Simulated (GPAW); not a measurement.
# MnBr2: cost and accuracy of the plane-wave cutoff, part 2 of 2

Wanted: the cheapest choice of the plane-wave cutoff that holds the magnetic results of MnBr2.

GPAW 26.7.0; revPBE; plane waves with GPAW's PAW setups, scalar-relativistic.

So far, largest spin moment in the augmentation sphere (μB): step 2 (rung 1 (250 eV), start ferro +) 4.33; step 4 (rung 2 (325 eV), start ferro +) 4.34; step 5 (rung 2 (325 eV), start antiferro q=(0,1/2,0) +-) 4.31; step 6 (rung 3 (400 eV), start ferro +) 4.34; step 7 (rung 3 (400 eV), start antiferro q=(0,1/2,0) +-) 4.31.

The database entry behind the starting cell has ideal inner coordinates that were not refined, so it need not match the best structure at ambient conditions.

**8. Rung 4 (500 eV), start ferro +**

The input, order1.py:

```python
import json
import numpy as np
from ase import Atoms
from ase.parallel import paropen, parprint
from gpaw import GPAW

atoms = Atoms(['Mn', 'Br', 'Br'],
    cell=[[3.82, 0.0, 0.0],
         [-1.91, 3.30821704, 0.0],
         [0.0, 0.0, 6.19]],
    scaled_positions=[[0.0, 0.0, 0.0],
         [0.33333333, 0.66666667, 0.25],
         [0.66666667, 0.33333333, 0.75]],
    pbc=True,
    magmoms=[4.5, 0.0, 0.0])
atoms.calc = GPAW(mode={'name': 'pw', 'ecut': 500},
    xc='revPBE',
    kpts={'size': (6, 6, 6), 'gamma': True},
    occupations={'name': 'fermi-dirac', 'width': 0.02},
    convergence={'density': 1e-05, 'energy': 1e-05},
    maxiter=200,
    symmetry={'tolerance': 1e-4},
    txt='order1.txt')
e = atoms.get_potential_energy(force_consistent=True)
res = {'free_energy': e, 'energy_sigma0': atoms.get_potential_energy(), 'fermi_energy': atoms.calc.get_fermi_level()}
res['moments'] = atoms.get_magnetic_moments().tolist()
res['total'] = atoms.get_magnetic_moment()
parprint('site moments (muB):', np.round(res['moments'], 3))
parprint(f"total moment: {res['total']:.3f} muB")
parprint(f'free energy: {e:.6f} eV')
atoms.calc.write('order1.gpw')
with paropen('results.json', 'w') as f:
    json.dump(res, f)
```

The run is started by

```sh
> OMP_NUM_THREADS=1 mpirun -n 2 gpaw python order1.py > order1.log
```

Numbers of over 12 decimals in the logs are rounded to 6 here.

Log:

```text
site moments (muB): [4.34  0.094 0.094]
total moment: 5.000 muB
free energy: -14.465801 eV

--- order1.txt ---
Input parameters:
  mode=PW(ecut=500),
  convergence={'density': 1e-05, 'energy': 1e-05},
  kpts=MonkhorstPack(size=(6, 6, 6), gamma=True),
  maxiter=200,
  occupations=Occupations(name='fermi-dirac', width=0.02),
  symmetry=Symmetry(tolerance=0.0001),
  xc=XC(name='revPBE')

Diagonalizing LCAO Hamiltonian
[...]
|         18 |         7.871 |     0.000 |         8.396 |     0.000 |
|         19 |        10.979 |     0.000 |        11.831 |     0.000 |
|         20 |        10.979 |     0.000 |        11.831 |     0.000 |

Gap: 1.532 eV
Transition (v -> c):
  (s=0, k=3, n=16, [0.00, 0.00, 0.50]) -> (s=1, k=30, n=12, [0.50, 0.50, 0.00])
Direct/indirect transitions are different
Direct gap: 1.612 eV
Transition at: (s=0->1, k=30, n=16, [0.50, 0.50, 0.00])

[key lines of the parts left out:]
Free energy:     -14.465801
Converged in 11 steps
dipole moment: (-4.172046, -7.226196, -13.520925)  # |e|*Ang
Fermi level: 3.592
```

Elapsed: 18 s, on 2 MPI ranks of Arm Neoverse V2, shared host; peak memory 0.43 GiB; 37 s of CPU time.

Read from the output:

```
magnetization  : 5.000 μB
final state    : ferromagnetic
largest moment : 4.340 μB
```

The largest moment is that of rung 3, at 0.93 times its CPU time.

**9. Rung 4 (500 eV), start antiferro q=(0,1/2,0) +-**

The input, order2.py:

```python
import json
import numpy as np
from ase import Atoms
from ase.parallel import paropen, parprint
from gpaw import GPAW

atoms = Atoms(['Mn', 'Mn', 'Br', 'Br', 'Br', 'Br'],
    cell=[[3.82, 0.0, 0.0],
         [-3.82, 6.61643408, 0.0],
         [0.0, 0.0, 6.19]],
    scaled_positions=[[0.0, 0.0, 0.0],
         [0.0, 0.5, 0.0],
         [0.33333333, 0.33333333, 0.25],
         [0.33333333, 0.83333333, 0.25],
         [0.66666667, 0.16666667, 0.75],
         [0.66666667, 0.66666667, 0.75]],
    pbc=True,
    magmoms=[4.5, -4.5, 0.0, 0.0, 0.0, 0.0])
atoms.calc = GPAW(mode={'name': 'pw', 'ecut': 500},
    xc='revPBE',
    kpts={'size': (6, 3, 6), 'gamma': True},
    occupations={'name': 'fermi-dirac', 'width': 0.02},
    convergence={'density': 1e-05, 'energy': 1e-05},
    maxiter=200,
    symmetry={'tolerance': 1e-4},
    txt='order2.txt')
e = atoms.get_potential_energy(force_consistent=True)
res = {'free_energy': e, 'energy_sigma0': atoms.get_potential_energy(), 'fermi_energy': atoms.calc.get_fermi_level()}
res['moments'] = atoms.get_magnetic_moments().tolist()
res['total'] = atoms.get_magnetic_moment()
parprint('site moments (muB):', np.round(res['moments'], 3))
parprint(f"total moment: {res['total']:.3f} muB")
parprint(f'free energy: {e:.6f} eV')
atoms.calc.write('order2.gpw')
with paropen('results.json', 'w') as f:
    json.dump(res, f)
```

The run is started by

```sh
> OMP_NUM_THREADS=1 mpirun -n 2 gpaw python order2.py > order2.log
```

Log:

```text
site moments (muB): [ 4.315 -4.315 -0.028  0.028  0.028 -0.028]
total moment: 0.000 muB
free energy: -28.969398 eV

--- order2.txt ---
Input parameters:
  mode=PW(ecut=500),
  convergence={'density': 1e-05, 'energy': 1e-05},
  kpts=MonkhorstPack(size=(6, 3, 6), gamma=True),
  maxiter=200,
  occupations=Occupations(name='fermi-dirac', width=0.02),
  symmetry=Symmetry(tolerance=0.0001),
  xc=XC(name='revPBE')

[...]
|         35 |         8.083 |     0.000 |         8.083 |     0.000 |
|         36 |         8.130 |     0.000 |         8.130 |     0.000 |
|        ... |               |           |               |           |
|         38 |        11.450 |     0.000 |        11.450 |     0.000 |

Gap: 1.857 eV
Transition (v -> c):
  (s=1, k=3, n=28, [0.00, 0.00, 0.50]) -> (s=1, k=0, n=29, [0.00, 0.00, 0.00])
Direct/indirect transitions are different
Direct gap: 1.875 eV
Transition at: (s=1, k=3, n=28, [0.00, 0.00, 0.50])

[key lines of the parts left out:]
Free energy:     -28.969398
Converged in 11 steps
dipole moment: (-8.344450, -14.453031, -27.043026)  # |e|*Ang
Fermi level: 3.881
```

Run time: 2.1 min. Hardware: 2 MPI ranks; peak memory 0.79 GiB; 4.1 min of CPU time.

This step gave:

| Item | Value |
| --- | --- |
| magnetization | 0 μB |
| final state | antiferromagnetic |
| largest moment | 4.315 μB |

This start lies -18.9 meV a seeded atom from the first, a change of +0.0 meV since rung 3; its largest moment is 4.31 μB.

**10. Rung 5 (650 eV), start ferro +**

order1.py is the script of step 8 with these lines changed:

```diff
@@ -15,3 +15,3 @@
     magmoms=[4.5, 0.0, 0.0])
-atoms.calc = GPAW(mode={'name': 'pw', 'ecut': 500},
+atoms.calc = GPAW(mode={'name': 'pw', 'ecut': 650},
     xc='revPBE',
```

The run is started by

```sh
> OMP_NUM_THREADS=1 mpirun -n 2 gpaw python order1.py > order1.log
```

Log:

```text
site moments (muB): [4.34  0.094 0.094]
total moment: 5.000 muB
free energy: -14.469431 eV

--- order1.txt ---
Input parameters:
  mode=PW(ecut=650),
  convergence={'density': 1e-05, 'energy': 1e-05},
  kpts=MonkhorstPack(size=(6, 6, 6), gamma=True),
  maxiter=200,
  occupations=Occupations(name='fermi-dirac', width=0.02),
  symmetry=Symmetry(tolerance=0.0001),
  xc=XC(name='revPBE')

Diagonalizing LCAO Hamiltonian
[...]
|         18 |         7.871 |     0.000 |         8.396 |     0.000 |
|         19 |        10.978 |     0.000 |        11.830 |     0.000 |
|         20 |        10.978 |     0.000 |        11.830 |     0.000 |

Gap: 1.533 eV
Transition (v -> c):
  (s=0, k=3, n=16, [0.00, 0.00, 0.50]) -> (s=1, k=30, n=12, [0.50, 0.50, 0.00])
Direct/indirect transitions are different
Direct gap: 1.613 eV
Transition at: (s=0->1, k=30, n=16, [0.50, 0.50, 0.00])

[key lines of the parts left out:]
Free energy:     -14.469431
Converged in 11 steps
dipole moment: (-4.172032, -7.226171, -13.520877)  # |e|*Ang
Fermi level: 3.592
```

It took 35 s on 2 MPI ranks; peak memory 0.51 GiB.

Numbers from this step:

```yaml
magnetization: 5.000 μB
final_state: ferromagnetic
largest_moment: 4.340 μB
```

The largest moment is that of rung 4, at 1.9 times its CPU time.

**11. Rung 5 (650 eV), start antiferro q=(0,1/2,0) +-**

order2.py is the script of step 9 with these lines changed:

```diff
@@ -18,3 +18,3 @@
     magmoms=[4.5, -4.5, 0.0, 0.0, 0.0, 0.0])
-atoms.calc = GPAW(mode={'name': 'pw', 'ecut': 500},
+atoms.calc = GPAW(mode={'name': 'pw', 'ecut': 650},
     xc='revPBE',
```

The run is started by

```sh
> OMP_NUM_THREADS=1 mpirun -n 2 gpaw python order2.py > order2.log
```

Log:

```text
site moments (muB): [ 4.315 -4.315 -0.028  0.028  0.028 -0.028]
total moment: 0.000 muB
free energy: -28.976693 eV

--- order2.txt ---
Input parameters:
  mode=PW(ecut=650),
  convergence={'density': 1e-05, 'energy': 1e-05},
  kpts=MonkhorstPack(size=(6, 3, 6), gamma=True),
  maxiter=200,
  occupations=Occupations(name='fermi-dirac', width=0.02),
  symmetry=Symmetry(tolerance=0.0001),
  xc=XC(name='revPBE')

[...]
|         35 |         8.083 |     0.000 |         8.083 |     0.000 |
|         36 |         8.130 |     0.000 |         8.130 |     0.000 |
|        ... |               |           |               |           |
|         38 |        11.449 |     0.000 |        11.445 |     0.000 |

Gap: 1.857 eV
Transition (v -> c):
  (s=1, k=3, n=28, [0.00, 0.00, 0.50]) -> (s=1, k=0, n=29, [0.00, 0.00, 0.00])
Direct/indirect transitions are different
Direct gap: 1.876 eV
Transition at: (s=1, k=3, n=28, [0.00, 0.00, 0.50])

[key lines of the parts left out:]
Free energy:     -28.976693
Converged in 12 steps
dipole moment: (-8.344419, -14.452978, -27.042927)  # |e|*Ang
Fermi level: 3.882
```

The job ended after 4.1 min (2 MPI ranks; peak memory 1 GiB).

This step gave:

| Item | Value |
| --- | --- |
| magnetization | 0 μB |
| final state | antiferromagnetic |
| largest moment | 4.315 μB |

This start lies -18.9 meV a seeded atom from the first, a change of -0.0 meV since rung 4; its largest moment is 4.31 μB.

**12. Rung 6 (800 eV), start ferro +**

order1.py is the script of step 10 with these lines changed:

```diff
@@ -15,3 +15,3 @@
     magmoms=[4.5, 0.0, 0.0])
-atoms.calc = GPAW(mode={'name': 'pw', 'ecut': 650},
+atoms.calc = GPAW(mode={'name': 'pw', 'ecut': 800},
     xc='revPBE',
```

The run is started by

```sh
> OMP_NUM_THREADS=1 mpirun -n 2 gpaw python order1.py > order1.log
```

Log:

```text
site moments (muB): [4.34  0.094 0.094]
total moment: 5.000 muB
free energy: -14.469947 eV

--- order1.txt ---
Input parameters:
  mode=PW(ecut=800),
  convergence={'density': 1e-05, 'energy': 1e-05},
  kpts=MonkhorstPack(size=(6, 6, 6), gamma=True),
  maxiter=200,
  occupations=Occupations(name='fermi-dirac', width=0.02),
  symmetry=Symmetry(tolerance=0.0001),
  xc=XC(name='revPBE')

Diagonalizing LCAO Hamiltonian
[...]
|         18 |         7.870 |     0.000 |         8.396 |     0.000 |
|         19 |        10.978 |     0.000 |        11.830 |     0.000 |
|         20 |        10.978 |     0.000 |        11.830 |     0.000 |

Gap: 1.533 eV
Transition (v -> c):
  (s=0, k=3, n=16, [0.00, 0.00, 0.50]) -> (s=1, k=30, n=12, [0.50, 0.50, 0.00])
Direct/indirect transitions are different
Direct gap: 1.613 eV
Transition at: (s=0->1, k=30, n=16, [0.50, 0.50, 0.00])

[key lines of the parts left out:]
Free energy:     -14.469947
Converged in 11 steps
dipole moment: (-4.172030, -7.226167, -13.520871)  # |e|*Ang
Fermi level: 3.592
```

Run time: 42 s. Hardware: 2 MPI ranks; peak memory 0.57 GiB; 83 s of CPU time.

This step gave:

| Item | Value |
| --- | --- |
| magnetization | 5.000 μB |
| final state | ferromagnetic |
| largest moment | 4.340 μB |

The largest moment is that of rung 5, at 1.2 times its CPU time.

**13. Rung 6 (800 eV), start antiferro q=(0,1/2,0) +-**

order2.py is the script of step 11 with these lines changed:

```diff
@@ -18,3 +18,3 @@
     magmoms=[4.5, -4.5, 0.0, 0.0, 0.0, 0.0])
-atoms.calc = GPAW(mode={'name': 'pw', 'ecut': 650},
+atoms.calc = GPAW(mode={'name': 'pw', 'ecut': 800},
     xc='revPBE',
```

The run is started by

```sh
> OMP_NUM_THREADS=1 mpirun -n 2 gpaw python order2.py > order2.log
```

Log:

```text
site moments (muB): [ 4.315 -4.315 -0.028  0.028  0.028 -0.028]
total moment: -0.000 muB
free energy: -28.977686 eV

--- order2.txt ---
Input parameters:
  mode=PW(ecut=800),
  convergence={'density': 1e-05, 'energy': 1e-05},
  kpts=MonkhorstPack(size=(6, 3, 6), gamma=True),
  maxiter=200,
  occupations=Occupations(name='fermi-dirac', width=0.02),
  symmetry=Symmetry(tolerance=0.0001),
  xc=XC(name='revPBE')

[...]
|         35 |         8.083 |     0.000 |         8.083 |     0.000 |
|         36 |         8.130 |     0.000 |         8.130 |     0.000 |
|        ... |               |           |               |           |
|         38 |        11.444 |     0.000 |        11.444 |     0.000 |

Gap: 1.857 eV
Transition (v -> c):
  (s=1, k=3, n=28, [0.00, 0.00, 0.50]) -> (s=1, k=0, n=29, [0.00, 0.00, 0.00])
Direct/indirect transitions are different
Direct gap: 1.876 eV
Transition at: (s=1, k=3, n=28, [0.00, 0.00, 0.50])

[key lines of the parts left out:]
Free energy:     -28.977686
Converged in 11 steps
dipole moment: (-8.344416, -14.452972, -27.042917)  # |e|*Ang
Fermi level: 3.882
```

Run time: 4.8 min. Hardware: 2 MPI ranks; peak memory 1.2 GiB.

Read from the output:

* magnetization: 0 μB
* final state: antiferromagnetic
* largest moment: 4.315 μB

This start lies -18.9 meV a seeded atom from the first, a change of +0.0 meV since rung 5; its largest moment is 4.31 μB.

**14. Side by side**

Ladder, by row:

| rung | cutoff (eV) | state from the first start | state from the second start | second less first (meV a seeded atom) | moment, first (μB) | moment, second (μB) | CPU time (s) |
| --- | --- | --- | --- | --- | --- | --- | --- |
| 1 | 250 | ferromagnetic | antiferromagnetic | -19.25 | 4.333 | 4.307 | 131.5 |
| 2 | 325 | ferromagnetic | antiferromagnetic | -19.04 | 4.335 | 4.31 | 169.5 |
| 3 | 400 | ferromagnetic | antiferromagnetic | -18.92 | 4.339 | 4.314 | 265.6 |
| 4 | 500 | ferromagnetic | antiferromagnetic | -18.9 | 4.34 | 4.315 | 284.3 |
| 5 | 650 | ferromagnetic | antiferromagnetic | -18.92 | 4.34 | 4.315 | 565.9 |
| 6 | 800 | ferromagnetic | antiferromagnetic | -18.9 | 4.34 | 4.315 | 661.1 |

**15. What came out**

| Quantity | Value |
| --- | --- |
| range of the moment in the table, second start | 4.31 to 4.31 μB |
| range of CPU time | 2.2 min to 11 min |
| range of the energy difference | -19.3 to -18.9 meV a seeded atom |
| first rung from which all stay within 2 meV of the last | 1 |

**Reading.** From rung 1 on the result stays within 0.36 meV of the last rung, inside the margin of 2 meV set for it, at 20 % of the last rung's cost. The second start ends lower on every rung of the table; whether functional and cell give the true order is another question.

[Logs and program files are shortened in this print: banners, set-up blocks, solver, clock and traceback lines can be left out without a mark of their own.]

[Logs are printed without paths, hosts, clocks, repeated set-up lines and the standing remarks that a program may print on its own settings, such as how far it seeks lower states.]

[Hosts, paths, dates, database ids (printed as entryN), source tags and the programs' standing remarks are cut or masked in the printed files.]

[Where a cell is said to come from a database of computed structures, the database is the Materials Project.]
